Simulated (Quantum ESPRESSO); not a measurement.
# Angle-resolved view of monolayer H-NiS2, part 8 of 8

How far below the vacuum do the levels of monolayer H-NiS2 lie, and where along the normal do they sit?

Quantum ESPRESSO 7.5; DFT, PBEsol, plane waves, ultrasoft GBRV pseudopotentials, scalar-relativistic.

So far. Step 2 (The crystal that the slab is cut from): At this lattice the functional leaves a pressure of -4.8 GPa, which narrows the bands against the functional's own equilibrium. The starting moments died away, so the state found is non-magnetic. Step 6 (Projected DOS and spectra): At the Fermi level the DOS is 1.39 states/eV a cell, and on the broadened curves S 3p holds 49 % of the total there.

## (9) Other settings: planar potential

Level of this step: DFT, PBEsol, plane waves, ultrasoft GBRV pseudopotentials, scalar-relativistic; changed: mixing_beta = 0.1, mixing_mode = "TF", K_POINTS = [8, 8, 1] (Quantum ESPRESSO).

pp.x writes the bare plus Hartree potential and average.x takes its planar mean, whose flat part in the vacuum is the vacuum level.

pp.in reads:

```
&inputpp
  prefix = 'pes'
  outdir = './tmp'
  filplot = 'v.dat'
  plot_num = 11
/
```

average.in reads:

```
1
v.dat
1.0
400
3
3.779
```

Started as:

```bash
$ OMP_NUM_THREADS=1 pp.x -in pp.in > pp.out
$ OMP_NUM_THREADS=1 average.x < average.in > average.out
```

The log of the run:

```text
[banner, memory and clock lines left out]
Program POST-PROC v.7.5 starts

          URL

     ./tmp/pes.save/

     IMPORTANT: XC functional enforced from input :
     Exchange-correlation= PBESOL
                           (   1   4  10   8   0   0   0)
     Any further DFT definition will be discarded
     Please, verify this is what you really want

     G-vector sticks info

     Check: negative core charge=   -0.000004

     negative rho (up, down):  4.254E-04 4.254E-04

     Calling punch_plot, plot_num =  11
     Writing data to file  v.dat
     Message from routine chdens:
     namelist plot not found or invalid, exiting
```

It took 1.8 s on 1 MPI rank of Arm Neoverse V2, shared host.

The run finished with changed settings (mixing_beta = 0.1, mixing_mode = "TF" and K_POINTS = [8, 8, 1]); it serves as a test.

## (10) Projected DOS and spectra

projwfc.x splits the states by atom and shell, which the spectra need, since each shell has its own cross section.

projwfc.in reads:

```
&projwfc
  prefix = 'pes'
  outdir = './tmp'
  filpdos = 'pes'
  ngauss = 0
  degauss = 0.01102
  DeltaE = 0.05
  Emin = -30.02
  Emax = 11.98
/
```

Started as:

```bash
$ OMP_NUM_THREADS=1 mpirun -n 8 projwfc.x -in projwfc.in > projwfc.out
```

The log of the run:

```text
[banner, memory and clock lines left out]
Program PROJWFC v.7.5 starts

          URL

     ./tmp/pes.save/

     IMPORTANT: XC functional enforced from input :
     Exchange-correlation= PBESOL
                           (   1   4  10   8   0   0   0)
     Any further DFT definition will be discarded
     Please, verify this is what you really want

     Check: negative core charge=   -0.000004

     negative rho (up, down):  4.254E-04 4.254E-04

     Gaussian broadening (read from input): ngauss,degauss=   0    0.011020

     Calling projwave ....
     one sub-group per band group will be used

     linear algebra parallelized on   4 procs

  Problem Sizes
  natomwfc =           21
  nx       =           11
  nbnd     =           24
  nkstot   =           20
  npwx     =          631
  nkb      =           54

     Atomic states used for projection
     (read from pseudopotential files):

     state #   1: atom   1 (S  ), wfc  1 (l=0 m= 1)
     state #   2: atom   1 (S  ), wfc  2 (l=1 m= 1)
     state #   3: atom   1 (S  ), wfc  2 (l=1 m= 2)
     state #   4: atom   1 (S  ), wfc  2 (l=1 m= 3)
     state #   5: atom   2 (Ni ), wfc  1 (l=0 m= 1)
     state #   6: atom   2 (Ni ), wfc  2 (l=1 m= 1)
     state #   7: atom   2 (Ni ), wfc  2 (l=1 m= 2)
     state #   8: atom   2 (Ni ), wfc  2 (l=1 m= 3)
     state #   9: atom   2 (Ni ), wfc  3 (l=2 m= 1)
     state #  10: atom   2 (Ni ), wfc  3 (l=2 m= 2)
     state #  11: atom   2 (Ni ), wfc  3 (l=2 m= 3)
     state #  12: atom   2 (Ni ), wfc  3 (l=2 m= 4)
     state #  13: atom   2 (Ni ), wfc  3 (l=2 m= 5)
     state #  14: atom   2 (Ni ), wfc  4 (l=0 m= 1)
     state #  15: atom   2 (Ni ), wfc  5 (l=1 m= 1)
     state #  16: atom   2 (Ni ), wfc  5 (l=1 m= 2)
     state #  17: atom   2 (Ni ), wfc  5 (l=1 m= 3)
     state #  18: atom   3 (S  ), wfc  1 (l=0 m= 1)
     state #  19: atom   3 (S  ), wfc  2 (l=1 m= 1)
     state #  20: atom   3 (S  ), wfc  2 (l=1 m= 2)
     state #  21: atom   3 (S  ), wfc  2 (l=1 m= 3)

 k =   0.0000000000  0.0000000000  0.0000000000
==== e(   1) =  -103.73949 eV ====
     psi = 0.991*[#   5]+0.003*[#   2]+0.003*[#  19]+0.001*[#   1]+0.001*[#  18]

    |psi|^2 = 1.000
==== e(   2) =   -64.66946 eV ====
     psi = 0.999*[#   6]
    |psi|^2 = 1.000
==== e(   3) =   -64.12455 eV ====
     psi = 0.499*[#   7]+0.499*[#   8]
    |psi|^2 = 1.000
==== e(   4) =   -64.12455 eV ====
     psi = 0.499*[#   7]+0.499*[#   8]
    |psi|^2 = 1.000
==== e(   5) =   -17.28048 eV ====
     psi = 0.340*[#   1]+0.340*[#  18]+0.209*[#  14]+0.050*[#   2]+0.050*[#  19]
          +0.005*[#   5]+0.004*[#   9]
    |psi|^2 = 0.997
==== e(   6) =   -13.12138 eV ====
     psi = 0.347*[#   1]+0.347*[#  18]+0.256*[#  15]+0.024*[#   2]+0.024*[#  19]

    |psi|^2 = 0.999
==== e(   7) =    -6.91552 eV ====
     psi = 0.371*[#   2]+0.371*[#  19]+0.126*[#   9]+0.055*[#   1]+0.055*[#  18]
          +0.005*[#  14]+0.003*[#   5]
    |psi|^2 = 0.986
==== e(   8) =    -5.42916 eV ====
     psi = 0.223*[#  12]+0.223*[#  13]+0.127*[#   3]+0.127*[#   4]+0.127*[#  20]
          +0.127*[#  21]+0.011*[#  16]+0.011*[#  17]
    |psi|^2 = 0.976
==== e(   9) =    -5.42916 eV ====
     psi = 0.223*[#  12]+0.223*[#  13]+0.127*[#   3]+0.127*[#   4]+0.127*[#  20]
          +0.127*[#  21]+0.011*[#  16]+0.011*[#  17]
    |psi|^2 = 0.976
==== e(  10) =    -3.70153 eV ====
     psi = 0.378*[#  10]+0.378*[#  11]+0.057*[#   3]+0.057*[#   4]+0.057*[#  20]
          +0.057*[#  21]
    |psi|^2 = 0.984
==== e(  11) =    -3.70153 eV ====
     psi = 0.378*[#  10]+0.378*[#  11]+0.057*[#   3]+0.057*[#   4]+0.057*[#  20]
          +0.057*[#  21]
    |psi|^2 = 0.984
==== e(  12) =    -1.92719 eV ====
     psi = 0.844*[#   9]+0.060*[#   2]+0.060*[#  19]+0.010*[#  14]+0.007*[#   1]
          +0.007*[#  18]
    |psi|^2 = 0.990
==== e(  13) =    -0.19372 eV ====
     psi = 0.453*[#   2]+0.453*[#  19]+0.015*[#   1]+0.015*[#  18]+0.013*[#  15]

    |psi|^2 = 0.949
==== e(  14) =     0.13337 eV ====
     psi = 0.262*[#  12]+0.262*[#  13]+0.100*[#   3]+0.100*[#   4]+0.100*[#  20]
          +0.100*[#  21]+0.035*[#  16]+0.035*[#  17]
    |psi|^2 = 0.995
==== e(  15) =     0.13337 eV ====
     psi = 0.262*[#  12]+0.262*[#  13]+0.100*[#   3]+0.100*[#   4]+0.100*[#  20]
          +0.100*[#  21]+0.035*[#  16]+0.035*[#  17]
    |psi|^2 = 0.995
==== e(  16) =     0.32651 eV ====
     psi = 0.193*[#   3]+0.193*[#   4]+0.193*[#  20]+0.193*[#  21]+0.110*[#  10]
          +0.110*[#  11]
    |psi|^2 = 0.990
[...]
psi = 0.193*[#   3]+0.193*[#   4]+0.193*[#  20]+0.193*[#  21]+0.110*[#  10]
          +0.110*[#  11]
[...]
psi = 0.606*[#  14]+0.073*[#   1]+0.073*[#  18]+0.014*[#   9]+0.003*[#   2]
          +0.003*[#  19]
[...]
psi = 0.009*[#  14]+0.001*[#   1]+0.001*[#  18]
[...]
psi = 0.037*[#  15]+0.008*[#   2]+0.008*[#  19]+0.003*[#   1]+0.003*[#  18]

[...]
+0.017*[#  21]+0.007*[#  12]+0.007*[#  13]
[...]
+0.017*[#  21]+0.007*[#  12]+0.007*[#  13]
[...]
k =   0.0000000000  0.1443375674  0.0000000000
[...]
psi = 0.999*[#   6]
[...]
psi = 0.499*[#   7]+0.499*[#   8]
[...]
psi = 0.499*[#   7]+0.499*[#   8]
[...]
+0.021*[#  16]+0.021*[#  17]+0.004*[#   5]+0.004*[#   9]+0.002*[#   3]
          +0.002*[#   4]+0.002*[#  20]+0.002*[#  21]
[...]
+0.003*[#  10]+0.003*[#  11]
[...]
+0.012*[#  12]+0.012*[#  13]+0.011*[#   3]+0.011*[#   4]+0.011*[#  20]
          +0.011*[#  21]+0.009*[#  14]+0.002*[#   5]
[...]
+0.126*[#  21]+0.029*[#  14]+0.020*[#   2]+0.020*[#  19]+0.017*[#   1]
          +0.017*[#  18]+0.014*[#   9]+0.013*[#  16]+0.013*[#  17]+0.001*[#   5]

[...]
+0.130*[#  21]+0.020*[#  16]+0.020*[#  17]
[...]
+0.071*[#  21]+0.012*[#  15]+0.004*[#   2]+0.004*[#  19]+0.001*[#   1]
          +0.001*[#  18]
[...]
+0.065*[#  21]
[...]
+0.009*[#  13]+0.008*[#   1]+0.008*[#  18]+0.003*[#   3]+0.003*[#   4]
          +0.003*[#  20]+0.003*[#  21]+0.001*[#  16]+0.001*[#  17]
[...]
+0.063*[#  21]+0.037*[#   9]+0.032*[#  14]+0.029*[#  16]+0.029*[#  17]
          +0.005*[#   1]+0.005*[#  18]+0.004*[#   2]+0.004*[#  19]
[...]
+0.113*[#  21]+0.077*[#  10]+0.077*[#  11]+0.043*[#  15]+0.002*[#   1]
          +0.002*[#  18]
[...]
psi = 0.999*[#   6]
[...]
psi = 0.009*[#  14]+0.001*[#   1]+0.001*[#  18]
[...]
k =   0.0000000000  0.1443375674  0.0000000000
[...]
psi = 0.999*[#   6]
[...]
psi = 0.025*[#  15]+0.008*[#   2]+0.008*[#  19]
[...]
k =   0.0000000000  0.2886751347  0.0000000000
[...]
psi = 0.999*[#   6]
[...]
k =   0.0000000000  0.4330127021  0.0000000000
[...]
psi = 0.998*[#   6]
[...]
psi = 0.008*[#  15]+0.002*[#   2]+0.002*[#  19]
[...]
k =   0.0000000000 -0.5773502694  0.0000000000
[...]
psi = 0.998*[#   6]
[...]
psi = 0.018*[#  15]+0.002*[#  10]+0.002*[#  11]
[...]
psi = 0.008*[#  15]+0.002*[#   2]+0.002*[#  19]
[...]
k =   0.1250000000  0.2165063513  0.0000000000
[...]
psi = 0.999*[#   6]
[...]
+0.004*[#  19]+0.002*[#   1]+0.002*[#  18]
[...]
+0.002*[#   5]+0.001*[#   1]+0.001*[#  18]
[...]
k =   0.1250000000  0.3608439186  0.0000000000
[...]
psi = 0.998*[#   6]
[...]
psi = 0.499*[#   7]+0.499*[#   8]
[...]
psi = 0.499*[#   7]+0.499*[#   8]
[...]
+0.033*[#  17]+0.002*[#   5]+0.002*[#   9]
[...]
k =   0.1250000000  0.5051814860  0.0000000000
[...]
psi = 0.998*[#   6]
[...]
psi = 0.498*[#   7]+0.498*[#   8]
[...]
psi = 0.499*[#   7]+0.499*[#   8]
[...]
+0.007*[#  13]+0.004*[#   9]+0.003*[#   5]
[...]
+0.016*[#  21]+0.007*[#  14]+0.002*[#   9]
[...]
k =   0.2500000000  0.4330127025  0.0000000000
[...]
psi = 0.998*[#   6]
[...]
psi = 0.498*[#   7]+0.498*[#   8]
[...]
psi = 0.499*[#   7]+0.499*[#   8]
[...]
+0.001*[#   4]+0.001*[#  20]+0.001*[#  21]
[...]
+0.009*[#  19]+0.004*[#   5]
[...]
+0.004*[#  20]+0.004*[#  21]
[...]
+0.008*[#  21]
[...]
+0.120*[#  21]+0.014*[#   2]+0.014*[#  19]+0.002*[#  15]
[...]
+0.002*[#   5]
[...]
+0.001*[#  12]+0.001*[#  13]+0.001*[#   5]
[...]
+0.004*[#  20]+0.004*[#  21]+0.001*[#   2]+0.001*[#  19]
[...]
+0.002*[#   4]+0.002*[#  20]+0.002*[#  21]
[...]
+0.002*[#   2]+0.002*[#  19]+0.002*[#  12]+0.002*[#  13]
[...]
k =   0.2500000000  0.5773502699  0.0000000000
[...]
psi = 0.998*[#   6]
[...]
psi = 0.498*[#   7]+0.498*[#   8]
[...]
psi = 0.498*[#   7]+0.498*[#   8]
[...]
+0.045*[#  19]+0.011*[#  12]+0.011*[#  13]+0.004*[#  14]
[...]
+0.020*[#  19]+0.005*[#  15]
[...]
+0.009*[#  13]
[...]
+0.023*[#  13]+0.007*[#   3]+0.007*[#   4]+0.007*[#  20]+0.007*[#  21]
          +0.006*[#   9]+0.006*[#  16]+0.006*[#  17]+0.002*[#  14]
[...]
+0.140*[#  21]+0.010*[#  15]
[...]
+0.049*[#  10]+0.049*[#  11]+0.002*[#   2]+0.002*[#  19]+0.001*[#   6]

[...]
+0.002*[#   2]+0.002*[#   3]+0.002*[#   4]+0.002*[#  19]+0.002*[#  20]
          +0.002*[#  21]+0.002*[#  14]
[...]
+0.002*[#  17]
[...]
+0.011*[#   3]+0.011*[#   4]+0.011*[#  20]+0.011*[#  21]+0.009*[#   1]
          +0.009*[#  18]
[...]
+0.010*[#  17]+0.002*[#   3]+0.002*[#   4]+0.002*[#  20]+0.002*[#  21]
          +0.002*[#   9]
[...]
+0.113*[#  21]+0.002*[#  15]+0.001*[#   2]+0.001*[#  19]
[...]
==== e(  17) =     1.92405 eV ====
     psi = 0.383*[#   2]+0.383*[#  19]+0.068*[#  10]+0.068*[#  11]+0.037*[#   1]
          +0.037*[#  18]
    |psi|^2 = 0.977
==== e(  18) =     5.00731 eV ====
     psi = 0.081*[#  16]+0.081*[#  17]+0.077*[#  14]+0.045*[#   3]+0.045*[#   4]
          +0.045*[#  20]+0.045*[#  21]+0.009*[#   9]+0.001*[#   5]
    |psi|^2 = 0.430
==== e(  19) =     6.18888 eV ====
     psi = 0.175*[#  14]+0.054*[#  16]+0.054*[#  17]+0.044*[#   3]+0.044*[#   4]
          +0.044*[#  20]+0.044*[#  21]+0.008*[#   9]+0.002*[#   5]+0.002*[#  12]
          +0.002*[#  13]
    |psi|^2 = 0.471
==== e(  20) =     6.98379 eV ====
     psi = 0.179*[#  14]+0.054*[#  16]+0.054*[#  17]+0.016*[#   1]+0.016*[#  18]
          +0.014*[#   3]+0.014*[#   4]+0.014*[#  20]+0.014*[#  21]+0.012*[#  12]
          +0.012*[#  13]+0.009*[#   9]+0.003*[#   2]+0.003*[#  19]+0.001*[#   5]

    |psi|^2 = 0.415
==== e(  21) =     7.85833 eV ====
     psi = 0.019*[#  15]+0.001*[#   3]+0.001*[#   4]+0.001*[#  10]+0.001*[#  11]
          +0.001*[#  20]+0.001*[#  21]
    |psi|^2 = 0.027
==== e(  22) =     8.22573 eV ====
     psi = 0.006*[#  16]+0.006*[#  17]+0.004*[#  14]+0.002*[#   3]+0.002*[#   4]
          +0.002*[#  20]+0.002*[#  21]+0.001*[#   2]+0.001*[#  19]
    |psi|^2 = 0.025
==== e(  23) =     8.27372 eV ====
     psi = 0.127*[#  15]+0.014*[#   3]+0.014*[#   4]+0.014*[#  20]+0.014*[#  21]
          +0.003*[#  10]+0.003*[#  11]
    |psi|^2 = 0.190
==== e(  24) =     8.58164 eV ====
     psi = 0.021*[#  14]+0.009*[#  16]+0.009*[#  17]+0.004*[#   3]+0.004*[#   4]
          +0.004*[#  20]+0.004*[#  21]
    |psi|^2 = 0.058

Lowdin Charges:

     Atom #   1: total charge =   5.5299, s =  1.6562, p =  3.8737, d =  0.0000,
                 spin up      =   2.7650, s =  0.8281,
                 spin up      =   2.7650, p =  1.9369, pz=  0.5978, px=  0.6695, py=  0.6695,
                 spin up      =   2.7650, d =  0.0000, dz2=  0.0000, dxz=  0.0000, dyz=  0.0000, dx2-y2=  0.0000, dxy=  0.0000,
                 spin down    =   2.7649, s =  0.8281,
                 spin down    =   2.7649, p =  1.9369, pz=  0.5979, px=  0.6695, py=  0.6695,
                 spin down    =   2.7649, d =  0.0000, dz2=  0.0000, dxz=  0.0000, dyz=  0.0000, dx2-y2=  0.0000, dxy=  0.0000,
                 polarization =   0.0000, s =  0.0000, p =  0.0000, d =  0.0000,
     Atom #   2: total charge =  18.6797, s =  2.5185, p =  7.4807, d =  8.6805,
                 spin up      =   9.3399, s =  1.2593,
                 spin up      =   9.3399, p =  3.7403, pz=  1.2590, px=  1.2407, py=  1.2407,
                 spin up      =   9.3399, d =  4.3403, dz2=  0.9712, dxz=  0.7371, dyz=  0.7371, dx2-y2=  0.9475, dxy=  0.9475,
                 spin down    =   9.3398, s =  1.2593,
                 spin down    =   9.3398, p =  3.7403, pz=  1.2590, px=  1.2407, py=  1.2407,
                 spin down    =   9.3398, d =  4.3402, dz2=  0.9712, dxz=  0.7370, dyz=  0.7370, dx2-y2=  0.9475, dxy=  0.9475,
                 polarization =   0.0001, s = -0.0000, p = -0.0000, d =  0.0001,
     Atom #   3: total charge =   5.5299, s =  1.6562, p =  3.8737, d =  0.0000,
                 spin up      =   2.7650, s =  0.8281,
                 spin up      =   2.7650, p =  1.9369, pz=  0.5978, px=  0.6695, py=  0.6695,
                 spin up      =   2.7650, d =  0.0000, dz2=  0.0000, dxz=  0.0000, dyz=  0.0000, dx2-y2=  0.0000, dxy=  0.0000,
                 spin down    =   2.7649, s =  0.8281,
                 spin down    =   2.7649, p =  1.9369, pz=  0.5979, px=  0.6695, py=  0.6695,
                 spin down    =   2.7649, d =  0.0000, dz2=  0.0000, dxz=  0.0000, dyz=  0.0000, dx2-y2=  0.0000, dxy=  0.0000,
                 polarization =   0.0000, s =  0.0000, p =  0.0000, d =  0.0000,
     Spilling Parameter:   0.0087
```

The job ended after 0.92 s (8 MPI ranks).

The run finished with changed settings (mixing_beta = 0.1, mixing_mode = "TF" and K_POINTS = [8, 8, 1]); it serves as a test.

Side by side:

```
                               quantity  this run  sound run  difference
DOS at the Fermi level (states/eV/cell)    1.2846     1.3851      -0.101
```

## (11) Results

- work function: 4.01 eV

What this shows: The Fermi level of monolayer H-NiS2 lies 4.01 eV below the vacuum. At 21.2 eV the valence spectrum has its highest listed peaks within 10.8 eV at 1.5 eV (Ni 3d), 2.1 eV (Ni 3d), 4.1 eV (S 3p), 5.2 eV (S 3p) and 7.3 eV (S 3p). At 1486.7 eV the valence spectrum has its highest listed peaks within 13 eV at 1.5 eV (Ni 3d), 2.1 eV (Ni 3d), 2.6 eV (Ni 3d), 4.1 eV (Ni 3d) and 5.2 eV (mixed, Ni 3d leading). The shell named is the one with most of the intensity, cross sections included, not always the one with most states there. In the main run, from 1486.7 eV towards hard X-rays the S 3s share grows by 37 points, as its cross section falls more slowly with photon energy than those of the shells it gains on. The structure comes from a computed Materials Project entry, not from a measurement. Small or evenly spaced maxima in the DOS and spectra can be ripples of the k-mesh.

[Logs are printed without paths, hosts, clocks, repeated set-up lines and the standing remarks that a program may print on its own settings, such as how far it seeks lower states.]

[Hosts, paths, dates, database ids (printed as entryN), source tags and the programs' standing remarks are cut or masked in the printed files.]

[Maps of the electrostatic potential energy from the unnamed code leave out the sawtooth potential of an applied field or a dipole correction, so their vacuum need not be flat; work functions include it.]
